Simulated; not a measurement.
# Optical spectrum of GaCuSe2, level by level

Aim: to see which settings the spectrum of GaCuSe2 depends on, and what each costs.

Calculated with an electronic-structure code; DFT, PBE, plane-wave PAW, default files, scalar-relativistic, independent-particle optical response without local fields.

Most raw output is cut from this account.

### Step 1. The structure

The structure is tetragonal, space group I-42d (No. 122). Conventional cell: a = 5.619 Å, b = 5.619 Å, c = 11.026 Å, α = 90.00°, β = 90.00°, γ = 90.00°. Nearest to Se lie 2 Ga at 2.42 Å and 2 Cu at 2.42 Å. Nearest to Ga lie 4 Se at 2.42 Å. Cu has 4 Se at 2.42 Å nearest. Farther neighbours and most contacts between anions are not listed.

As a file:

```cif
data_structure
_symmetry_space_group_name_H-M 'P 1'
_symmetry_Int_Tables_number 1
_cell_length_a 6.7956
_cell_length_b 6.7956
_cell_length_c 6.7956
_cell_angle_alpha 131.158
_cell_angle_beta 131.158
_cell_angle_gamma 71.562
_cell_volume 174.07
loop_
_atom_site_label
_atom_site_type_symbol
_atom_site_fract_x
_atom_site_fract_y
_atom_site_fract_z
_atom_site_occupancy
Se1 Se 0.12562 0.62500 0.00062 1
Se2 Se 0.87500 0.87438 0.49938 1
Se3 Se 0.62438 0.12500 0.99938 1
Se4 Se 0.37500 0.37562 0.50062 1
Ga5 Ga 0.25000 0.75000 0.50000 1
Ga6 Ga 0.50000 0.50000 0.00000 1
Cu7 Cu 0.75000 0.25000 0.50000 1
Cu8 Cu 0.00000 0.00000 0.00000 1
```

### Step 2. Spectrum

The spectrum is a sum over vertical transitions between filled and empty bands at the fixed density, so many empty bands are needed.

Contents of input.yaml:

```yaml
crystal:
  lattice:
    - [-2.80955, 2.80955, 5.513]
    - [2.80955, -2.80955, 5.513]
    - [2.80955, 2.80955, -5.513]
  atoms:
    - { symbol: Se, position: [0.12562, 0.625, 0.00062] }
    - { symbol: Se, position: [0.875, 0.87438, 0.49938] }
    - { symbol: Se, position: [0.62438, 0.125, 0.99938] }
    - { symbol: Se, position: [0.375, 0.37562, 0.50062] }
    - { symbol: Ga, position: [0.25, 0.75, 0.5] }
    - { symbol: Ga, position: [0.5, 0.5, 0.0] }
    - { symbol: Cu, position: [0.75, 0.25, 0.5] }
    - { symbol: Cu, position: [0.0, 0.0, 0.0] }
kpoints:
  mp_grid: { grid: [6, 6, 6] }
scf:
  occupations: { method: gaussian, width: 0.02 }
hamiltonian:
  xc: pbe
  pseudopotentials: { kind: paw }
output:
  optics:
    e_range: [0, 14]
    de: 0.05
    sigma: 0.15
    nscf_kmesh: { grid: [6, 6, 6] }
    bands: { spectra_wanted_up_to: 14 }
```

The run is started by

```
$ dft run input.yaml --threads 4 --pin off --max-ram 8192MiB --backend cpu --events-out ev --progress --plain --runs-dir out
```

The job ended after 5.6 min (4 threads of Intel Xeon Platinum 8488C (Sapphire Rapids), shared host; peak memory 2.7 GiB; 15 min of CPU time).

This step gave:

| Item | Value |
| --- | --- |
| electronic dielectric constant ε∞, mean over x, y and z (by symmetry where fewer were run) | 12.17 |
| absorption onset, first axis (α over 10⁴ cm⁻¹, or the direct gap if that lies higher) | 0.5002 eV |
| main peak of Im epsilon, first axis | 4.726 eV |
| photocurrent from vertical transitions in a film 500 nm thick on a perfect mirror (two passes), AM1.5G, no front reflection, all carriers collected | 64.41 mA/cm² |
| least direct gap on the mesh | 0.2346 eV |
| bands summed | 122 |
| spectra valid up to | 21.35 eV |
| program's estimate of the k-sum error in Im epsilon | 0.06 % |
| electrons in the f-sum | 39.79 |

The Im ε has structure finer than the step of the table below, so its rows give means over 0.5 eV, whole bins alone (the curve runs from 0 to 14 eV). Peaks (eV: height): E ∥ x or y 2.05: 9.98, 3.90: 9.46, 4.75: 10.3, 5.75: 10.1, 6.60: 10.1; E ∥ z 1.95: 9.03, 3.90: 9.12, 4.90: 9.23, 5.75: 12.9.

Im ε against photon energy; means over each step:

| photon energy (eV) | E ∥ x or y | E ∥ z |
| --- | --- | --- |
| 0.5 | 1.25 | 1.90 |
| 1.0 | 2.25 | 2.24 |
| 1.5 | 3.68 | 3.57 |
| 2.0 | 8.85 | 8.08 |
| 2.5 | 6.75 | 6.30 |
| 3.0 | 6.03 | 6.60 |
| 3.5 | 6.48 | 7.07 |
| 4.0 | 8.73 | 7.81 |
| 4.5 | 9.17 | 8.01 |
| 5.0 | 9.41 | 8.80 |
| 5.5 | 9.26 | 9.65 |
| 6.0 | 9.24 | 10.6 |
| 6.5 | 9.50 | 8.80 |
| 7.0 | 7.87 | 6.89 |
| 7.5 | 6.16 | 5.52 |
| 8.0 | 5.09 | 5.18 |
| 8.5 | 4.22 | 4.74 |
| 9.0 | 3.49 | 3.57 |
| 9.5 | 3.11 | 3.14 |
| 10.0 | 2.30 | 2.57 |
| 10.5 | 1.74 | 1.97 |
| 11.0 | 1.40 | 1.55 |
| 11.5 | 1.20 | 1.27 |
| 12.0 | 1.16 | 1.14 |
| 12.5 | 0.984 | 0.948 |
| 13.0 | 0.813 | 0.892 |
| 13.5 | 0.773 | 0.857 |

### Step 3. Functional LDA

Another local or semilocal functional on the same cell shows how much of the result is the choice of functional.

This step: DFT, LDA, plane-wave PAW, default files, scalar-relativistic, independent-particle optical response without local fields.

input.yaml: that of step 2 with these lines changed.

```diff
@@ -19,3 +19,3 @@
 hamiltonian:
-  xc: pbe
+  xc: lda
   pseudopotentials: { kind: paw }
```

It took 16 min on 4 threads; peak memory 2.8 GiB; 39 min of CPU time.

Read-outs, printed or worked out from the files:

```
electronic dielectric constant ε∞, mean over x, y and z (by symmetry where fewer were run)                                                          : 14.51
absorption onset, first axis (α over 10⁴ cm⁻¹, or the direct gap if that lies higher)                                                               : 0.3821 eV
main peak of Im epsilon, first axis                                                                                                                 : 1.960 eV
photocurrent from vertical transitions in a film 500 nm thick on a perfect mirror (two passes), AM1.5G, no front reflection, all carriers collected : 66.23 mA/cm²
least direct gap on the mesh                                                                                                                        : 0.07628 eV
bands summed                                                                                                                                        : 124
spectra valid up to                                                                                                                                 : 21.71 eV
program's estimate of the k-sum error in Im epsilon                                                                                                 : 0.04 %
electrons in the f-sum                                                                                                                              : 40.00
```

The gap is nearly closed at this step, so fixed occupations are doubtful.

The Im ε, E ∥ x or y has structure finer than the step of the table below, so its rows give means over 0.5 eV, whole bins alone (the curve runs from 0 to 14 eV). Peaks (eV: height): base run 2.05: 9.98, 3.90: 9.46, 4.75: 10.3, 5.75: 10.1, 6.60: 10.1; functional LDA 1.95: 10.8, 3.80: 9.96, 4.60: 10.4, 5.65: 10.3.

The runs together, line E ∥ x or y. The Im ε, E ∥ x or y by photon energy; means over each step:

| photon energy (eV) | base run | functional LDA |
| --- | --- | --- |
| 0.5 | 1.25 | 2.08 |
| 1.0 | 2.25 | 2.70 |
| 1.5 | 3.68 | 4.82 |
| 2.0 | 8.85 | 9.75 |
| 2.5 | 6.75 | 6.94 |
| 3.0 | 6.03 | 6.23 |
| 3.5 | 6.48 | 7.38 |
| 4.0 | 8.73 | 9.08 |
| 4.5 | 9.17 | 9.84 |
| 5.0 | 9.41 | 9.32 |
| 5.5 | 9.26 | 9.77 |
| 6.0 | 9.24 | 9.31 |
| 6.5 | 9.50 | 9.51 |
| 7.0 | 7.87 | 7.43 |
| 7.5 | 6.16 | 5.90 |
| 8.0 | 5.09 | 4.84 |
| 8.5 | 4.22 | 4.03 |
| 9.0 | 3.49 | 3.39 |
| 9.5 | 3.11 | 2.97 |
| 10.0 | 2.30 | 2.18 |
| 10.5 | 1.74 | 1.65 |
| 11.0 | 1.40 | 1.36 |
| 11.5 | 1.20 | 1.17 |
| 12.0 | 1.16 | 1.11 |
| 12.5 | 0.984 | 0.942 |
| 13.0 | 0.813 | 0.771 |
| 13.5 | 0.773 | 0.732 |

ε∞ goes from 12.2 to 14.5, the least direct gap goes from 0.235 to 0.0763 eV, the onset goes from 0.500 to 0.382 eV and the main peak, at 4.73 eV before, now lies at 1.96 eV (another peak of like height takes the lead), at 2.8 times the base run's time.

### Step 4. Functional r2SCAN

r2SCAN is a meta-GGA; through the kinetic-energy density it tends to open gaps somewhat over a GGA.

This step: DFT, r2SCAN, plane-wave PAW, default files, scalar-relativistic, independent-particle optical response without local fields.

input.yaml: that of step 3 with these lines changed.

```diff
@@ -19,3 +19,3 @@
 hamiltonian:
-  xc: lda
+  xc: r2scan
   pseudopotentials: { kind: paw }
```

It took 4.3 min on 4 threads; peak memory 3.4 GiB.

Numbers from this step:

* electronic dielectric constant ε∞, mean over x, y and z (by symmetry where fewer were run): 9.442
* absorption onset, first axis (α over 10⁴ cm⁻¹, or the direct gap if that lies higher): 0.8565 eV
* main peak of Im epsilon, first axis: 5.151 eV
* photocurrent from vertical transitions in a film 500 nm thick on a perfect mirror (two passes), AM1.5G, no front reflection, all carriers collected: 53.53 mA/cm²
* least direct gap on the mesh: 0.6340 eV
* bands summed: 123
* spectra valid up to: 22.70 eV
* program's estimate of the k-sum error in Im epsilon: 0.05 %
* electrons in the f-sum: 41.60

The Im ε, E ∥ x or y has structure finer than the step of the table below, so its rows give means over 0.5 eV, whole bins alone (the curve runs from 0 to 14 eV). Peaks (eV: height): base run 2.05: 9.98, 3.90: 9.46, 4.75: 10.3, 5.75: 10.1, 6.60: 10.1; functional r2SCAN 2.30: 8.15, 4.25: 8.22, 5.15: 9.80, 6.15: 9.47, 7.10: 9.70.

The runs together, line E ∥ x or y. Im ε, E ∥ x or y against photon energy; means over each step:

| photon energy (eV) | base run | functional r2SCAN |
| --- | --- | --- |
| 0.5 | 1.25 | 0.0533 |
| 1.0 | 2.25 | 1.08 |
| 1.5 | 3.68 | 1.86 |
| 2.0 | 8.85 | 4.60 |
| 2.5 | 6.75 | 7.02 |
| 3.0 | 6.03 | 5.56 |
| 3.5 | 6.48 | 4.93 |
| 4.0 | 8.73 | 6.83 |
| 4.5 | 9.17 | 7.04 |
| 5.0 | 9.41 | 8.78 |
| 5.5 | 9.26 | 8.50 |
| 6.0 | 9.24 | 9.00 |
| 6.5 | 9.50 | 8.20 |
| 7.0 | 7.87 | 8.98 |
| 7.5 | 6.16 | 7.37 |
| 8.0 | 5.09 | 6.01 |
| 8.5 | 4.22 | 5.05 |
| 9.0 | 3.49 | 4.22 |
| 9.5 | 3.11 | 3.48 |
| 10.0 | 2.30 | 3.07 |
| 10.5 | 1.74 | 2.31 |
| 11.0 | 1.40 | 1.78 |
| 11.5 | 1.20 | 1.42 |
| 12.0 | 1.16 | 1.21 |
| 12.5 | 0.984 | 1.20 |
| 13.0 | 0.813 | 1.02 |
| 13.5 | 0.773 | 0.863 |

ε∞ goes from 12.2 to 9.44, the least direct gap goes from 0.235 to 0.634 eV, the onset goes from 0.500 to 0.856 eV and the main peak goes from 4.73 to 5.15 eV, in 77 % of the base run's time.

### Step 5. The ladder

Times are for 4 threads of Intel Xeon Platinum 8488C (Sapphire Rapids), shared host. The runs compared:

| no. | run | least direct gap on the mesh (eV) | electronic dielectric constant ε∞, mean over x, y and z (by symmetry where fewer were run) | absorption onset, first axis (α over 10⁴ cm⁻¹, or the direct gap if that lies higher) (eV) | main peak of Im epsilon, first axis (eV) | time | memory (GiB) |
| --- | --- | --- | --- | --- | --- | --- | --- |
| 1 | spectrum | 0.2346 | 12.17 | 0.5002 | 4.726 | 5.6 min | 2.7 |
| 2 | functional LDA | 0.07628 | 14.51 | 0.3821 | 1.960 | 16 min | 2.8 |
| 3 | functional r2SCAN | 0.6340 | 9.442 | 0.8565 | 5.151 | 4.3 min | 3.4 |

### Step 6. Outcome

| Property | Result |
| --- | --- |
| electronic dielectric constant ε∞, mean over x, y and z (by symmetry where fewer were run) (independent particles) | 12.2 |
| absorption onset, first axis (α over 10⁴ cm⁻¹, or the direct gap if that lies higher) | 0.500 eV |
| main peak of Im epsilon, first axis | 4.73 eV |
| photocurrent from vertical transitions in a film 500 nm thick on a perfect mirror (two passes), AM1.5G, no front reflection, all carriers collected | 64.4 mA/cm² |

ε∞ moves most in “functional r2SCAN” (-22 %) and “functional LDA” (+19 %). The absorption coefficient passes 10⁴ cm⁻¹ at 0.50 eV, in the infrared, so it absorbs across the visible. Across the runs of step 5 the least direct gap on the mesh runs from 0.0763 eV (functional LDA) to 0.634 eV (functional r2SCAN), while the wall time spans a factor of 3.6. Excitons and phonon-assisted transitions are missing, and so are local fields; PBE gaps are as a rule too small, which pulls the onset down and ε∞ up. In the base run ε includes the program's bounded estimate of what the bands above those summed add.

[Logs are printed without paths, hosts, clocks, repeated set-up lines and the standing remarks that a program may print on its own settings, such as how far it seeks lower states.]

[Hosts, paths, dates, database ids (printed as entryN), source tags and the programs' standing remarks are cut or masked in the printed files.]
